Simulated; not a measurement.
## Polarisability and absorbance of two-dimensional NbTeN

A sheet has no bulk dielectric constant, so the results for NbTeN are given per area.

Program: an electronic-structure code. Level of theory: DFT, PBE, plane-wave PAW, default files, scalar-relativistic, independent-particle optical response without local fields. Results are calculated unless marked as measured.

This is a report of a sequence of runs, with most program output left out.

## 1. The structure

The cell holds 6 atoms: 2 Te, 2 Nb and 2 N. Cell: a = 3.584 Å, b = 3.584 Å, c = 35.308 Å, α = 90.0°, β = 90.0°, γ = 90.0°. It derives from NbTeN. One layer cut from layered NbTeN. Vacuum lies along c. The height across the vacuum is the one that the program set for its solve, not the one typed.

## 2. Relaxation

The structure was built or cut out here, so it is relaxed before any spectrum is computed.

This step: DFT, PBE, plane-wave PAW, default files, scalar-relativistic, relaxation.

input.yaml

```yaml
crystal:
  lattice:
    - [3.584273, 0.0, 0.0]
    - [0.0, 3.584273, 0.0]
    - [0.0, 0.0, 21.753876]
  atoms:
    - { symbol: Te, position: [0.0, 0.0, 0.36775056] }
    - { symbol: Te, position: [0.5, 0.5, 0.63224944] }
    - { symbol: Nb, position: [0.5, 0.5, 0.4498096] }
    - { symbol: Nb, position: [0.0, 0.0, 0.5501904] }
    - { symbol: "N", position: [0.5, 0.0, 0.5] }
    - { symbol: "N", position: [0.0, 0.5, 0.5] }
  periodic: [true, true, false]
kpoints:
  mp_grid: { grid: [8, 8, 1] }
scf:
  occupations: { method: fermi_dirac, width: 0.05 }
hamiltonian:
  xc: pbe
  pseudopotentials: { kind: paw }
output:
  forces: true
  stress: true
relax:
  f_tol: 0.02
  max_steps: 50
  cell: {}
```

Run with:

```sh
dft run input.yaml --threads 4 --pin off --max-ram 8192MiB --backend cpu --events-out ev --progress --plain --runs-dir out
```

The job ended after 18 s (4 threads of Intel Xeon Platinum 8488C (Sapphire Rapids), shared host; peak memory 1 GiB).

With the open boundary the program solves in a cell lengthened to 35.3 Å along the normal; volumes below are of that cell.

The steps of the relaxation:

| step | energy less that of the first step (eV) | largest force component (eV/Å) | volume (Å³) |
| --- | --- | --- | --- |
| 1 | 0.0000 | 0.5489 | 453.60 |
| 2 | -0.0179 | 0.1007 | 450.91 |
| 3 | -0.0190 | 0.0535 | 449.89 |
| 4 | -0.0195 | 0.0031 | 450.90 |
| 5* | -0.0187 | 0.0030 | 450.90 |

Relaxation steps marked * repeat the geometry before them on a plane-wave basis chosen anew for their cell, so energy and pressure can jump there.

The run keeps the 16 symmetry operations that it works with, so distortions that break them were not tested.

| cell as run | before | after | change |
| --- | --- | --- | --- |
| a (Å) | 3.584 | 3.574 | -0.3 % |
| b (Å) | 3.584 | 3.574 | -0.3 % |

The atoms that moved most (Å, along periodic axes as changes of fractional coordinates times the final cell, across vacuum about the mean position):

| atom | dx | dy | dz | length |
| --- | --- | --- | --- | --- |
| Nb3 | 0.000 | 0.000 | 0.024 | 0.024 |
| Nb4 | 0.000 | 0.000 | -0.024 | 0.024 |
| Te1 | 0.000 | 0.000 | 0.011 | 0.011 |
| Te2 | 0.000 | 0.000 | -0.011 | 0.011 |

The relaxed structure:

```xyz
6
Lattice="3.5736 0.0000 0.0000 0.0000 3.5736 0.0000 0.0000 0.0000 35.3078" Properties=species:S:1:pos:R:3
Te    0.0000    0.0000    8.0107
Te    1.7868    1.7868   13.7432
Nb    1.7868    1.7868    9.8095
Nb    0.0000    0.0000   11.9443
N     1.7868    0.0000   10.8769
N     0.0000    1.7868   10.8769
```

The relaxation ends with a largest force component of 0.0030 eV/Å.

## 3. Ground state and bands

First the ground state: is it a metal or has it a gap?

This step: DFT, PBE, plane-wave PAW, default files, scalar-relativistic, ground state.

The cell differs from the one that the last finished run ended in (c 35.308 → 20.730 Å).

input.yaml

```yaml
crystal:
  lattice:
    - [3.5735777235, 0.0, 0.0]
    - [0.0, 3.5735777235, 0.0]
    - [0.0, 0.0, 20.73]
  atoms:
    - { symbol: Te, position: [0.0, 0.0, 0.3617356687] }
    - { symbol: Te, position: [0.5, 0.5, 0.6382643313] }
    - { symbol: Nb, position: [0.5, 0.5, 0.4485099637] }
    - { symbol: Nb, position: [0.0, 0.0, 0.5514900363] }
    - { symbol: "N", position: [0.5, 0.0, 0.5] }
    - { symbol: "N", position: [0.0, 0.5, 0.5] }
kpoints:
  mp_grid: { grid: [8, 8, 1] }
  band_path:
    path: [[0.5, 0.5, 0.0], [0.0, 0.0, 0.0], [0.0, 0.5, 0.0], [0.5, 0.5, 0.0]]
    npoints: 20
scf:
  occupations: { method: fermi_dirac, width: 0.05 }
  n_extra_bands: 10
hamiltonian:
  xc: pbe
  pseudopotentials: { kind: paw }
output:
  forces: true
  stress: true
  populations: true
  write_bands: true
  write_density: true
  write_potential: true
  elf: true
  volumetric_format: npy
```

Elapsed: 4.8 s, on 4 threads; peak memory 0.88 GiB.

Numbers from this step:

| Quantity | Value |
| --- | --- |
| free energy | -23835.8955 eV |
| Fermi energy | 2.460 eV |
| electrons | 68 |
| symmetry operations | 16 |
| gap on the path | 0 eV |

There are states at the Fermi level within the smearing, so the occupations stay smeared and the carriers get a Drude term.

Electronic bands along the path, in eV, zero at the Fermi level; # counts the bands kept:

| point | #11 | #12 | #13 | #14 | #15 | #16 | #17 | #18 |
| --- | --- | --- | --- | --- | --- | --- | --- | --- |
| M | -2.76 | -2.76 | -1.15 | -1.15 | 0.24 | 0.24 | 1.83 | 1.83 |
| halfway | -2.24 | -1.58 | -1.48 | -1.33 | 0.07 | 1.26 | 1.52 | 1.76 |
| Γ | -0.19 | -0.19 | -0.12 | 0.28 | 0.46 | 0.46 | 1.16 | 1.74 |
| halfway | -1.50 | -1.37 | -0.58 | 0.22 | 0.60 | 0.91 | 2.08 | 2.16 |
| X | -2.13 | -2.13 | -0.37 | -0.37 | 1.01 | 1.01 | 2.41 | 2.41 |
| halfway | -2.23 | -2.23 | -1.52 | -1.52 | 0.25 | 0.25 | 2.11 | 2.11 |
| M | -2.76 | -2.76 | -1.15 | -1.15 | 0.24 | 0.24 | 1.83 | 1.83 |

Valence density in the ca plane at fractional y = 0.000, with atoms of Te and Nb and N within 0.2 Å of it. It is the smooth field of the valence electrons, not physical close to the nuclei.

Ten steps, logarithmic in the rise over the least value, from '0' (0 e/Å³) to '9' (14 e/Å³), each cell a mean:
```
00000000000124799742101147776310000000000000
00000000000012466432111235664211000000000000
00000000000001233221123444322111100000000000
00000000000000111111135665311111100000000000
00000000000000111111135765311111100000000000
00000000000001122211124554321111100000000000
00000000000012344321112334443111000000000000
00000000000023578532111236775310000000000000
00000000000124799742100147776310000000000000
```
Atoms in or near the plane, at fractional coordinates: Te at (0.36, 0.00), Nb at (0.55, 0.00), N at (0.50, 0.50).

ELF in the ca plane at fractional y = 0.000, with atoms of Te and Nb and N within 0.2 Å of it. It is the smooth field of the valence electrons, not physical close to the nuclei.

Values, 5 rows by 16 columns, each cell a mean:
```
0.00 0.00 0.00 0.01 0.17 0.69 0.58 0.22 0.45 0.13 0.44 0.62 0.17 0.08 0.01 0.00
0.00 0.00 0.00 0.00 0.03 0.28 0.53 0.50 0.36 0.53 0.64 0.21 0.19 0.12 0.03 0.00
0.00 0.00 0.00 0.00 0.00 0.04 0.18 0.30 0.22 0.61 0.55 0.27 0.21 0.13 0.04 0.01
0.00 0.00 0.00 0.00 0.06 0.43 0.62 0.49 0.42 0.42 0.56 0.30 0.17 0.11 0.02 0.00
0.00 0.00 0.00 0.01 0.20 0.73 0.54 0.15 0.44 0.08 0.47 0.58 0.18 0.07 0.01 0.00
```
Atoms in or near the plane, at fractional coordinates: Te at (0.36, 0.00), Nb at (0.55, 0.00), N at (0.50, 0.50).

## 4. Spectrum

The spectrum is a sum over vertical transitions between filled and empty bands at the fixed density, so many empty bands are needed.

This step: DFT, PBE, plane-wave PAW, default files, scalar-relativistic, independent-particle optical response without local fields.

input.yaml, the sections that differ from step 3:

```yaml
kpoints:
  mp_grid: { grid: [10, 10, 1] }
scf:
  occupations: { method: fermi_dirac, width: 0.1 }
output:
  optics:
    e_range: [0, 12]
    de: 0.05
    sigma: 0.05
    drude_damping: 0.05
    nscf_kmesh: { grid: [14, 14, 1] }
    bands: { spectra_wanted_up_to: 12 }
# crystal, hamiltonian: as in step 3
```

The job ended after 39 s (4 threads; peak memory 1.7 GiB).

Numbers from this step:

```
strongest absorbance peak                           : 3.188 eV
peak absorbance                                     : 26.30 %
bands summed                                        : 95
spectra valid up to                                 : 19.17 eV
program's estimate of the k-sum error in Im epsilon : 0.31 %
electrons in the f-sum                              : 42.20
```

The absorbance of the free sheet, E ∥ x or y has structure finer than the step of the table below, so its rows give means over 0.25 eV, whole bins alone (the curve runs from 0.3 to 12 eV). Peaks (eV: height): 0.500: 7.95, 2.550: 22.5, 3.200: 26.2, 4.350: 21.1, 5.350: 18.2, 7.300: 17.6, 8.100: 21.4.

The absorbance of the free sheet, E ∥ x or y by photon energy; means over each step:

photon energy (eV), absorbance of the free sheet, E ∥ x or y (%) and a bar from the least value:
```
     0.50        7.1 ####
     0.75        5.1 #
     1.00        4.7 
     1.25        8.7 ######
     1.50        8.5 ######
     1.75        9.1 #######
     2.00       13.1 #############
     2.25       16.5 ###################
     2.50       20.6 #########################
     2.75       20.5 #########################
     3.00       23.7 ##############################
     3.25       22.3 ############################
     3.50       17.0 ###################
     3.75       16.7 ###################
     4.00       19.0 #######################
     4.25       20.4 #########################
     4.50       17.9 #####################
     4.75       16.8 ###################
     5.00       15.5 #################
     5.25       17.1 ####################
     5.50       13.8 ##############
     5.75       12.9 #############
     6.00       13.8 ##############
     6.25       12.6 ############
     6.50       14.3 ###############
     6.75       15.0 ################
     7.00       14.1 ###############
     7.25       16.4 ##################
     7.50       14.8 ################
     7.75       19.2 #######################
     8.00       20.6 #########################
     8.25       20.2 ########################
     8.50       19.5 #######################
     8.75       16.7 ###################
     9.00       14.7 ################
     9.25       13.8 ##############
     9.50       12.6 ############
     9.75       11.1 ##########
    10.00       10.3 #########
    10.25        9.3 #######
    10.50        8.2 ######
    10.75        7.5 ####
    11.00        6.0 ##
    11.25        5.5 #
    11.50        5.3 #
    11.75        5.8 ##
```

The Im polarisability per area, E ∥ x or y has structure finer than the step of the table below, so its rows give means over 0.25 eV, whole bins alone (the curve runs from 0.3 to 12 eV). Peaks (eV: height): 1.300: 13.8, 2.550: 18.3, 3.200: 18.0.

The Im polarisability per area, E ∥ x or y by photon energy; means over each step:

| photon energy (eV) | Im polarisability per area, E ∥ x or y (Å) |
| --- | --- |
| 0.50 | 24.4 |
| 0.75 | 11.5 |
| 1.00 | 7.77 |
| 1.25 | 11.9 |
| 1.50 | 9.81 |
| 1.75 | 9.05 |
| 2.00 | 11.9 |
| 2.25 | 14.0 |
| 2.50 | 16.7 |
| 2.75 | 15.0 |
| 3.00 | 16.7 |
| 3.25 | 14.4 |
| 3.50 | 9.28 |
| 3.75 | 8.50 |
| 4.00 | 9.37 |
| 4.25 | 9.65 |
| 4.50 | 7.76 |
| 4.75 | 6.75 |
| 5.00 | 5.84 |
| 5.25 | 6.26 |
| 5.50 | 4.64 |
| 5.75 | 4.09 |
| 6.00 | 4.23 |
| 6.25 | 3.66 |
| 6.50 | 4.07 |
| 6.75 | 4.15 |
| 7.00 | 3.73 |
| 7.25 | 4.28 |
| 7.50 | 3.68 |
| 7.75 | 4.91 |
| 8.00 | 5.18 |
| 8.25 | 4.92 |
| 8.50 | 4.57 |
| 8.75 | 3.68 |
| 9.00 | 3.05 |
| 9.25 | 2.77 |
| 9.50 | 2.42 |
| 9.75 | 2.03 |
| 10.00 | 1.83 |
| 10.25 | 1.58 |
| 10.50 | 1.35 |
| 10.75 | 1.20 |
| 11.00 | 0.926 |
| 11.25 | 0.820 |
| 11.50 | 0.774 |
| 11.75 | 0.823 |

Re polarisability per area, E ∥ x or y against photon energy:

| photon energy (eV) | Re polarisability per area, E ∥ x or y (Å) |
| --- | --- |
| 0.50 | -19.3 |
| 0.75 | -6.60 |
| 1.00 | 3.60 |
| 1.25 | 8.79 |
| 1.50 | 5.04 |
| 1.75 | 8.80 |
| 2.00 | 10.3 |
| 2.25 | 8.85 |
| 2.50 | 7.12 |
| 2.75 | 4.53 |
| 3.00 | 0.664 |
| 3.25 | -6.31 |
| 3.50 | -2.34 |
| 3.75 | -1.71 |
| 4.00 | -1.08 |
| 4.25 | -1.79 |
| 4.50 | -3.48 |
| 4.75 | -2.74 |
| 5.00 | -2.79 |
| 5.25 | -2.12 |
| 5.50 | -3.59 |
| 5.75 | -1.75 |
| 6.00 | -1.91 |
| 6.25 | -1.53 |
| 6.50 | -0.710 |
| 6.75 | -1.75 |
| 7.00 | -1.43 |
| 7.25 | -0.624 |
| 7.50 | -1.05 |
| 7.75 | -0.995 |
| 8.00 | -1.45 |
| 8.25 | -2.18 |
| 8.50 | -2.71 |
| 8.75 | -3.23 |
| 9.00 | -3.26 |
| 9.25 | -3.00 |
| 9.50 | -3.24 |
| 9.75 | -2.90 |
| 10.00 | -2.89 |
| 10.25 | -2.70 |
| 10.50 | -2.61 |
| 10.75 | -2.54 |
| 11.00 | -2.32 |
| 11.25 | -2.12 |
| 11.50 | -1.84 |
| 11.75 | -1.73 |
| 12.00 | -1.61 |

## 5. Outcome

```
gap on the path           : 0 eV
strongest absorbance peak : 3.19 eV
peak absorbance           : 26.3 %
```

**Reading.** At this level (PBE, independent particles) the NbTeN sheet is metallic or nearly so and absorbs 16.2 % of green light at normal incidence. In the base run the highest peak of the absorbance, the carriers’ rise at the lowest energies apart, is 26.3 % of normally incident light, at 3.19 eV (E ∥ x, up to 12 eV). The carriers' damping of 0.05 eV is typed, not computed; it shapes the response at the lowest energies. Spin-orbit coupling is left out although heavy atoms are present. In the base run the cell is 20.7 Å high, and the in-plane polarisability is (ε − 1) times that height over 4π; a run in another cell uses its own height. The Fermi-Dirac width of 0.1 eV acts as an electron temperature of 1200 K in the carriers' term.

[Logs are printed without paths, hosts, clocks, repeated set-up lines and the standing remarks that a program may print on its own settings, such as how far it seeks lower states.]

[Hosts, paths, dates, database ids (printed as entryN), source tags and the programs' standing remarks are cut or masked in the printed files.]
